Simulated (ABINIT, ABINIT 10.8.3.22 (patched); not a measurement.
**LiF (P6_3mc): RPA correlation energy against the basis**

Wanted: RPA correlation energy of LiF (P6_3mc), with cost.

Program: ABINIT 10.8.3.22 (patched build). Level of theory: LDA and many-body steps on it, plane waves. Results are calculated unless marked as measured.

### Step 1. Starting point

It takes space group P6_3mc (No. 186, hexagonal). Conventional cell: a = 3.061 Å, b = 3.061 Å, c = 4.807 Å, α = 90.00°, β = 90.00°, γ = 120.00°. Nearest to Li lie 4 F at 1.85 to 1.86 Å. Nearest to F lie 4 Li at 1.85 to 1.86 Å. Farther neighbours and most contacts between anions are not listed.

The cell and positions are those that the Materials Project relaxed with its own functionals (PBE, PBE+U or r2SCAN), kept fixed. This is not the form that LiF usually takes at ambient conditions.

### Step 2. Empty states on the mesh, 3×3×2 mesh, 138 bands

This step: ABINIT 10.8.3.22 (patched build); DFT, LDA, plane waves, norm-conserving pseudopotentials.

The sums over transitions need many empty states on a uniform mesh; this step solves for them.

The input, run.abi:

```
acell 3*1.0 Angstrom
rprim 
  3.060939817494 -0.000000000024 0.000000000000
  -1.530469908727 2.650851641417 0.000000000000
  0.000000000000 0.000000000000 4.807324570000
ntypat 2
znucl 3 9
natom 4
typat 1 1 2 2
xred 
  0.333333333333 0.666666666667 0.381154260000
  0.666666666667 0.333333333333 0.881154260000
  0.333333333333 0.666666666667 0.993843740000
  0.666666666667 0.333333333333 0.493843740000
pp_dirpath "pseudos"
pseudos "Li.upf, F.upf"
ecut 36
ngkpt 3 3 2
nshiftk 1
shiftk 0 0 0
kptopt 1
chksymbreak 0
iscf -2
irdden 1
istwfk *1
nband 138
nbdbuf 12
tolwfr 1e-09
nstep 60
prtvol 0
indata_prefix "in"
outdata_prefix "out"
tmpdata_prefix "tmp"
```

Command:

```sh
abinit run.abi > log
```

Numbers of over 12 decimals in the logs are rounded to 6 here.

The log of the run:

```text
.Version 10.8.3.22 of ABINIT. v10.8.2 released Aug 2026.

 Symmetries : space group P6_3 m c (#186); Bravais hP (primitive hexag.)
[... echo of the input left out ...]
== DATASET  1 ==================================================================
-   mpi_nproc: 1, omp_nthreads: -1 (-1 if OMP is not activated)

--- !DatasetInfo
iteration_state: {dtset: 1, }
dimensions: {natom: 4, nkpt: 6, mband: 138, nsppol: 1, nspinor: 1, nspden: 1, mpw: 2730, }
cutoff_energies: {ecut:  36.0, pawecutdg:  -1.0, }
electrons: {nelect:   2.00000000E+01, charge:   0.00000000E+00, occopt:   1.00000000E+00, tsmear:   1.00000000E-02, }

 Real(R)+Recip(G) space primitive vectors, cartesian coordinates (Bohr,Bohr^-1):
 R(1)=  5.7843379  0.0000000  0.0000000  G(1)=  0.1728806  0.0998127  0.0000000
 R(2)= -2.8921690  5.0093836  0.0000000  G(2)=  0.0000000  0.1996254  0.0000000
 R(3)=  0.0000000  0.0000000  9.0845268  G(3)=  0.0000000  0.0000000  0.1100773
 Unit cell volume ucvol=  2.6323296E+02 bohr^3
 Angles (23,13,12)=  9.00000000E+01  9.00000000E+01  1.20000000E+02 degrees

 getcut: wavevector=  0.0000  0.0000  0.0000  ngfft=  32  32  50
         ecut(hartree)=     36.000   => boxcut(ratio)=   2.03775

--- Pseudopotential description ------------------------------------------------
- Li Generated using ONCVPSP code by D. R. Hamann
-  3.00000   3.00000  180309                  znucl, zion, pspdat
12 -1012 1 -1 1944                            pspcod,pspxc,lmax,lloc,mmax
     nproj     2     2     0
  pspatm : epsatm=    2.61415252
         --- l  ekb(1:nproj) -->
             0   -4.854561   -1.448487
             1   -2.179236   -0.444438
 pspatm: atomic psp has been read  and splines computed

- F Generated using ONCVPSP code by D. R. Hamann
-  9.00000   7.00000  201202                  znucl, zion, pspdat
12 -1012 2 -1 824                             pspcod,pspxc,lmax,lloc,mmax
     nproj     2     2     1
  pspatm : epsatm=    4.94580260
         --- l  ekb(1:nproj) -->
             0    6.487052    1.061847
[...]
2   -2.364936
 pspatm: atomic psp has been read  and splines computed

--------------------------------------------------------------------------------

================================================================================
 prteigrs : about to open file out_EIG
 Non-SCF case, kpt    1 (  0.00000  0.00000  0.00000), residuals and eigenvalues=
  5.93E-11  4.96E-11  6.94E-10  3.39E-10  4.36E-10  5.14E-11  1.88E-10  7.37E-11
  3.20E-10  5.68E-10  2.71E-10  1.83E-10  5.91E-11  1.01E-10  3.11E-10  6.32E-11
  3.40E-10  1.16E-10  1.19E-10  3.94E-11  1.18E-10  6.56E-11  1.98E-10  2.19E-10
[...]
1.17E-06  2.21E-05
 -1.5411E+00 -1.5392E+00 -7.9874E-01 -7.8975E-01 -1.8464E-01 -1.1891E-01
 -1.1891E-01 -1.0671E-01 -1.0671E-01 -1.0110E-01  1.7925E-01  3.3405E-01
  4.5524E-01  5.7215E-01  5.7215E-01  6.1217E-01  6.1217E-01  6.3686E-01
[...]
4.2452E+00  4.3024E+00  4.3049E+00  4.3049E+00  4.3103E+00  4.3222E+00
  4.3222E+00  4.4013E+00  4.4013E+00  4.4427E+00  4.4436E+00  4.4436E+00
 prteigrs : prtvol=0 or 1, do not print more k-points.

--- !ResultsGS
iteration_state: {dtset: 1, }
comment   : Summary of ground state results
lattice_vectors:
- [  5.7843379,  -0.0000000,   0.0000000, ]
- [ -2.8921690,   5.0093836,   0.0000000, ]
- [  0.0000000,   0.0000000,   9.0845268, ]
lattice_lengths: [   5.78434,    5.78434,    9.08453, ]
lattice_angles: [ 90.000,  90.000, 120.000, ] # degrees, (23, 13, 12)
lattice_volume:   2.6323296E+02
convergence: {deltae:  0.000E+00, res2:  0.000E+00, residm:  9.910E-10, diffor:  0.000E+00, }
etotal    :  -6.36546068E+01
entropy   :   0.00000000E+00
fermie    :  -1.01102758E-01
cartesian_stress_tensor: null
pressure_GPa: null
xred      :
- [  3.3333E-01,   6.6667E-01,   3.8115E-01, Li]
- [  6.6667E-01,   3.3333E-01,   8.8115E-01, Li]
- [  3.3333E-01,   6.6667E-01,   9.9384E-01,  F]
- [  6.6667E-01,   3.3333E-01,   4.9384E-01,  F]
cartesian_forces: null
force_length_stats: {min: null, max: null, mean: null, }

 Integrated electronic density in atomic spheres:
 ------------------------------------------------
 Atom  Sphere_radius  Integrated_density
[...]
================================================================================

 ----iterations are completed or convergence reached----

 Mean square residual over all n,k,spin=   31.495E-11; max=  99.099E-11
 reduced coordinates (array xred) for    4 atoms
[...]
0.333333333333      0.666666666667      0.993843740000
       0.666666666667      0.333333333333      0.493843740000

 cartesian coordinates (angstrom) at end:
    1      1.333e-11     1.767234     1.832332
    2      1.530470     0.883617     4.235995
    3      1.333e-11     1.767234     4.777729
    4      1.530470     0.883617     2.374067
 length scales=  1.889726125908  1.889726125908  1.889726125908 bohr
              =  1.000000000000  1.000000000000  1.000000000000 angstroms
 prteigrs : about to open file out_EIG
 Eigenvalues (hartree) for nkpt=   6  k points:
 kpt#   1, nband=138, wtk=  0.05556, kpt=  0.0000  0.0000  0.0000 (reduced coord)
[...]
4.03714    4.08971    4.23829    4.24080    4.24080    4.24515    4.24515    4.30236
   4.30487    4.30487    4.31027    4.32216    4.32216    4.40133    4.40134    4.44272
   4.44359    4.44360
 prteigrs : prtvol=0 or 1, do not print more k-points.

== END DATASET(S) ==============================================================
================================================================================

 -outvars: echo values of variables after computation  --------
            nband         138
             nkpt           6
          spgroup         186
 [... the other variables as echoed above ...]

 Calculation completed.
```

The job ended after 84 s (1 MPI rank of Arm Neoverse N1, shared host; peak memory 0.1 GiB).

This step gave:

| Property | Result |
| --- | --- |
| gap | 7.629 eV |
| k of the valence top | 0, 0, 0 |
| k of the conduction bottom | 0, 0, 0 |
| least direct gap | 7.629 eV |
| k points computed | 6 |
| lowest point of the top converged band, above the valence top | 114.6247 eV |

On this mesh the gap is 7.629 eV.

The density comes from a self-consistent run that is not shown.

### Step 3. RPA energy: 3×3×2 mesh, 29 bands, screening to 43.5 eV

The RPA dielectric matrix is built and inverted for each q.

This step: RPA screening on LDA, plane waves, norm-conserving pseudopotentials.

run.abi: that of step 2 with these lines changed.

```diff
@@ -22,10 +22,15 @@
 chksymbreak 0
-iscf -2
-irdden 1
 istwfk *1
-nband 138
-nbdbuf 12
-tolwfr 1e-09
-nstep 60
-prtvol 0
+occopt 1
+irdwfk 1
+optdriver 3
+nband 29
+ecuteps 1.6
+inclvkb 2
+awtr 1
+symchi 1
+gwcalctyp 1
+nfreqre 0
+nfreqim 8
+gwrpacorr 1
 indata_prefix "in"
```

Command:

```sh
abinit run.abi > log
```

The log of the run:

```text
.Version 10.8.3.22 of ABINIT. v10.8.2 released Aug 2026.

 Symmetries : space group P6_3 m c (#186); Bravais hP (primitive hexag.)
[... echo of the input left out ...]
== DATASET  1 ==================================================================
-   mpi_nproc: 1, omp_nthreads: -1 (-1 if OMP is not activated)

--- !DatasetInfo
iteration_state: {dtset: 1, }
dimensions: {natom: 4, nkpt: 6, mband: 29, nsppol: 1, nspinor: 1, nspden: 1, mpw: 2730, }
cutoff_energies: {ecut:  36.0, pawecutdg:  -1.0, }
electrons: {nelect:   2.00000000E+01, charge:   0.00000000E+00, occopt:   1.00000000E+00, tsmear:   1.00000000E-02, }

 SCREENING: Calculation of the susceptibility and dielectric matrices

 Based on a program developped by R.W. Godby, V. Olevano, G. Onida, and L. Reining.
 Incorporated in ABINIT by V. Olevano, G.-M. Rignanese, and M. Torrent.
.Using double precision arithmetic ; gwpc =  8

[... cell and pseudopotentials left out ...]
--------------------------------------------------------------------------------

 ==== K-mesh for the wavefunctions ====
 Number of points in the irreducible wedge :     6
[... list of points left out ...]
 Together with 12 symmetry operations and time-reversal symmetry
 yields    18 points in the full Brillouin Zone.

 ==== Q-mesh for the screening function ====
 Number of points in the irreducible wedge :     6
[... list of points left out ...]
 Together with 12 symmetry operations and time-reversal symmetry
 yields    18 points in the full Brillouin Zone.

 setmesh: FFT mesh size selected  =    15x   15x   30
          total number of points  =         6750

 vcoul_init : cutoff-mode = AUXILIARY_FUNCTION
 q-points for optical limit:   1
     1)      0.000010    0.000020    0.000030

- screening: taking advantage of time-reversal symmetry
- Maximum band index for partially occupied states nbvw = 10
- Remaining bands to be divided among processors   nbcw = 19
- Number of bands treated by each node ~19

 Number of electrons calculated from density =   20.0000; Expected =   20.0000
 average of density, n =  0.075978
 r_s =    1.4647
 omega_plasma =   26.5889 [eV]

 calculating chi0 at frequencies [eV] :
  1    0.000000E+00    0.000000E+00
  2    0.000000E+00    1.343289E+03
  3    0.000000E+00    2.404413E+02
[...]
8    0.000000E+00    3.079585E+00
  9    0.000000E+00    5.512287E-01

--------------------------------------------------------------------------------
  q-point number  1        q = ( 0.000000, 0.000000, 0.000000) [r.l.u.]
--------------------------------------------------------------------------------
[... chi0 elements left out ...]
  [... further frequencies ...]

 For q-point:  0.000010 0.000020 0.000030
  dielectric constant =   1.8529
  dielectric constant without local fields =   1.9105

  Average fulfillment of the sum rule on Im[epsilon] for q-point    1 :     29.04  [%]
[... wings left out ...]
  q-point number  2        q = ( 0.333333, 0.000000, 0.000000) [r.l.u.]
--------------------------------------------------------------------------------
[... chi0 elements left out ...]
  [... further frequencies ...]

  Average fulfillment of the sum rule on Im[epsilon] for q-point    2 :     36.25  [%]

 [... 4 further q-points ...]
```

Elapsed: 5.9 s, on 1 MPI rank; peak memory 0.11 GiB.

Numbers from this step:

```
ε∞ with local fields, on this mesh, along the program's q direction : 1.853
the same without local fields                                       : 1.911
plasma frequency                                                    : 26.59 eV
plane waves in the screening matrix                                 : 23
RPA correlation energy                                              : -2.738 eV
```

Local fields lower ε∞ by 3 %. On a Γ-centred mesh this coarse the value itself is usually too large, while a short band sum pulls it down.

### Step 4. RPA energy: 3×3×2 mesh, 51 bands, screening to 70.7 eV

run.abi: that of step 3 with these lines changed.

```diff
@@ -26,4 +26,4 @@
 optdriver 3
-nband 29
-ecuteps 1.6
+nband 51
+ecuteps 2.6
 inclvkb 2
```

Command:

```sh
abinit run.abi > log
```

The log of the run:

```text
.Version 10.8.3.22 of ABINIT. v10.8.2 released Aug 2026.

 Symmetries : space group P6_3 m c (#186); Bravais hP (primitive hexag.)
[... echo of the input left out ...]
== DATASET  1 ==================================================================
-   mpi_nproc: 1, omp_nthreads: -1 (-1 if OMP is not activated)

--- !DatasetInfo
iteration_state: {dtset: 1, }
dimensions: {natom: 4, nkpt: 6, mband: 51, nsppol: 1, nspinor: 1, nspden: 1, mpw: 2730, }
cutoff_energies: {ecut:  36.0, pawecutdg:  -1.0, }
electrons: {nelect:   2.00000000E+01, charge:   0.00000000E+00, occopt:   1.00000000E+00, tsmear:   1.00000000E-02, }

 SCREENING: Calculation of the susceptibility and dielectric matrices

 Based on a program developped by R.W. Godby, V. Olevano, G. Onida, and L. Reining.
 Incorporated in ABINIT by V. Olevano, G.-M. Rignanese, and M. Torrent.
.Using double precision arithmetic ; gwpc =  8

[... cell and pseudopotentials left out ...]
--------------------------------------------------------------------------------

 ==== K-mesh for the wavefunctions ====
 Number of points in the irreducible wedge :     6
[...]
- Number of bands treated by each node ~41

 Number of electrons calculated from density =   20.0000; Expected =   20.0000
 average of density, n =  0.075978
 r_s =    1.4647
 omega_plasma =   26.5889 [eV]

 calculating chi0 at frequencies [eV] :
  1    0.000000E+00    0.000000E+00
  2    0.000000E+00    1.343289E+03
  3    0.000000E+00    2.404413E+02
[...]
8    0.000000E+00    3.079585E+00
  9    0.000000E+00    5.512287E-01

--------------------------------------------------------------------------------
  q-point number  1        q = ( 0.000000, 0.000000, 0.000000) [r.l.u.]
--------------------------------------------------------------------------------
[... chi0 elements left out ...]
  [... further frequencies ...]

 For q-point:  0.000010 0.000020 0.000030
  dielectric constant =   1.8759
  dielectric constant without local fields =   1.9590

  Average fulfillment of the sum rule on Im[epsilon] for q-point    1 :     47.25  [%]
[... wings left out ...]
  q-point number  2        q = ( 0.333333, 0.000000, 0.000000) [r.l.u.]
--------------------------------------------------------------------------------
[... chi0 elements left out ...]
  [... further frequencies ...]

  Average fulfillment of the sum rule on Im[epsilon] for q-point    2 :     53.88  [%]

 [... 4 further q-points ...]
```

Run time: 13 s. Hardware: 1 MPI rank; peak memory 0.12 GiB.

Numbers from this step:

- ε∞ with local fields, on this mesh, along the program's q direction: 1.876
- the same without local fields: 1.959
- plasma frequency: 26.59 eV
- plane waves in the screening matrix: 55
- RPA correlation energy: -6.345 eV

### Step 5. RPA energy: 3×3×2 mesh, 85 bands, screening to 108.8 eV

run.abi: that of step 4 with these lines changed.

```diff
@@ -26,4 +26,4 @@
 optdriver 3
-nband 51
-ecuteps 2.6
+nband 85
+ecuteps 4
 inclvkb 2
```

Command:

```sh
abinit run.abi > log
```

The log of the run:

```text
.Version 10.8.3.22 of ABINIT. v10.8.2 released Aug 2026.

 Symmetries : space group P6_3 m c (#186); Bravais hP (primitive hexag.)
[... echo of the input left out ...]
== DATASET  1 ==================================================================
-   mpi_nproc: 1, omp_nthreads: -1 (-1 if OMP is not activated)

--- !DatasetInfo
iteration_state: {dtset: 1, }
dimensions: {natom: 4, nkpt: 6, mband: 85, nsppol: 1, nspinor: 1, nspden: 1, mpw: 2730, }
cutoff_energies: {ecut:  36.0, pawecutdg:  -1.0, }
[...]
[... chi0 elements left out ...]
  [... further frequencies ...]

 For q-point:  0.000010 0.000020 0.000030
  dielectric constant =   1.8747
  dielectric constant without local fields =   1.9752

  Average fulfillment of the sum rule on Im[epsilon] for q-point    1 :     63.29  [%]
[... wings left out ...]
  q-point number  2        q = ( 0.333333, 0.000000, 0.000000) [r.l.u.]
--------------------------------------------------------------------------------
[... chi0 elements left out ...]
  [... further frequencies ...]

  Average fulfillment of the sum rule on Im[epsilon] for q-point    2 :     68.93  [%]

 [... 4 further q-points ...]
```

Elapsed: 28 s, on 1 MPI rank; peak memory 0.18 GiB.

Numbers from this step:

```yaml
eps_infinity_with_local_fields_on_this_mesh_along_the_program_s_q_direction: 1.875
the_same_without_local_fields: 1.975
plasma_frequency: 26.59 eV
plane_waves_in_the_screening_matrix: 99
rpa_correlation_energy: -10.45 eV
```

### Step 6. RPA energy: 3×3×2 mesh, 126 bands, screening to 144.2 eV

run.abi: that of step 5 with these lines changed.

```diff
@@ -26,4 +26,4 @@
 optdriver 3
-nband 85
-ecuteps 4
+nband 126
+ecuteps 5.3
 inclvkb 2
```

Command:

```sh
abinit run.abi > log
```

The log of the run:

```text
.Version 10.8.3.22 of ABINIT. v10.8.2 released Aug 2026.

 Symmetries : space group P6_3 m c (#186); Bravais hP (primitive hexag.)
[... echo of the input left out ...]
== DATASET  1 ==================================================================
-   mpi_nproc: 1, omp_nthreads: -1 (-1 if OMP is not activated)

--- !DatasetInfo
iteration_state: {dtset: 1, }
dimensions: {natom: 4, nkpt: 6, mband: 126, nsppol: 1, nspinor: 1, nspden: 1, mpw: 2730, }
cutoff_energies: {ecut:  36.0, pawecutdg:  -1.0, }
[...]
[... chi0 elements left out ...]
  [... further frequencies ...]

 For q-point:  0.000010 0.000020 0.000030
  dielectric constant =   1.8746
  dielectric constant without local fields =   1.9796

  Average fulfillment of the sum rule on Im[epsilon] for q-point    1 :     73.48  [%]
[... wings left out ...]
  q-point number  2        q = ( 0.333333, 0.000000, 0.000000) [r.l.u.]
--------------------------------------------------------------------------------
[... chi0 elements left out ...]
  [... further frequencies ...]

  Average fulfillment of the sum rule on Im[epsilon] for q-point    2 :     78.13  [%]

 [... 4 further q-points ...]
```

Elapsed: 58 s, on 1 MPI rank; peak memory 0.26 GiB.

This step gave:

```
ε∞ with local fields, on this mesh, along the program's q direction : 1.875
the same without local fields                                       : 1.980
plasma frequency                                                    : 26.59 eV
plane waves in the screening matrix                                 : 147
RPA correlation energy                                              : -13.50 eV
```

### Step 7. RPA energy: 3×3×2 mesh, 51 bands, screening to 136.1 eV, 2 frequencies

run.abi: that of step 6 with these lines changed.

```diff
@@ -26,4 +26,4 @@
 optdriver 3
-nband 126
-ecuteps 5.3
+nband 51
+ecuteps 5
 inclvkb 2
@@ -33,3 +33,3 @@
 nfreqre 0
-nfreqim 8
+nfreqim 2
 gwrpacorr 1
```

Command:

```sh
abinit run.abi > log
```

The log of the run:

```text
.Version 10.8.3.22 of ABINIT. v10.8.2 released Aug 2026.

 Symmetries : space group P6_3 m c (#186); Bravais hP (primitive hexag.)
[... echo of the input left out ...]
== DATASET  1 ==================================================================
-   mpi_nproc: 1, omp_nthreads: -1 (-1 if OMP is not activated)

--- !DatasetInfo
iteration_state: {dtset: 1, }
dimensions: {natom: 4, nkpt: 6, mband: 51, nsppol: 1, nspinor: 1, nspden: 1, mpw: 2730, }
cutoff_energies: {ecut:  36.0, pawecutdg:  -1.0, }
[...]
[... chi0 elements left out ...]
  [... further frequencies ...]

 For q-point:  0.000010 0.000020 0.000030
  dielectric constant =   1.8669
  dielectric constant without local fields =   1.9590

  Average fulfillment of the sum rule on Im[epsilon] for q-point    1 :     44.63  [%]
[... wings left out ...]
  q-point number  2        q = ( 0.333333, 0.000000, 0.000000) [r.l.u.]
--------------------------------------------------------------------------------
[... chi0 elements left out ...]
  [... further frequencies ...]

  Average fulfillment of the sum rule on Im[epsilon] for q-point    2 :     51.93  [%]

 [... 4 further q-points ...]
```

Wall time 16 s (1 MPI rank); peak memory 0.14 GiB.

This step gave:

```
ε∞ with local fields, on this mesh, along the program's q direction : 1.867
the same without local fields                                       : 1.959
plasma frequency                                                    : 26.59 eV
plane waves in the screening matrix                                 : 135
RPA correlation energy                                              : -8.352 eV
```

### Step 8. The rungs together

Times are wall times on 1 MPI rank of Arm Neoverse N1, shared host, good to a factor of about two.

```csv
bands,cutoff (eV),plane waves,frequencies,E_c (eV/atom),time
29,43.5,23,8,-0.684,5.9 s
51,70.7,55,8,-1.586,13 s
85,108.8,99,8,-2.614,28 s
126,144.2,147,8,-3.374,58 s
51,136.1,135,2,-2.088,16 s
```

### Step 9. What came out

| Property | Result |
| --- | --- |
| 3×3×2 mesh, 29 bands, screening to 43.5 eV | -0.684 eV/atom |
| 3×3×2 mesh, 51 bands, screening to 70.7 eV | -1.586 eV/atom |
| 3×3×2 mesh, 85 bands, screening to 108.8 eV | -2.614 eV/atom |
| 3×3×2 mesh, 126 bands, screening to 144.2 eV | -3.374 eV/atom |
| limit by the two highest rungs | -4.82 eV/atom |

What this shows: Rows off the diagonal of bands and cutoff are checks and stay out of the ladder. The energy is still falling: −0.761 eV/atom over the last rung. A line in cutoff^(−3/2) puts the limit near -4.82 eV/atom, 43 % beyond the top rung; the pair below gives -3.74, so the estimate is rough. The value holds the valence electrons of these pseudopotentials alone, on one mesh; differences between structures converge far faster than the total.

[Paths, hosts, dates, memory and timing lines, banners, echoed tables and standing remarks are left out of the program output.]

[Logs are printed without paths, hosts, clocks, repeated set-up lines and the standing remarks that a program may print on its own settings, such as how far it seeks lower states.]

[Runs of the session that timed out or met a known fault of the program may be left out.]

[Hosts, paths, dates, database ids (printed as entryN), source tags and the programs' standing remarks are cut or masked in the printed files.]

[G0W0 gaps are taken among the corrected bands and points alone; a level outside them can change the order at an edge.]

[Where the unnamed code stands beside ABINIT at settings called matched, ABINIT's density can come from a denser mesh and the files from another edition; pairs whose starting gaps differed by over 0.03 eV were left out, so agreement reads better than it is.]
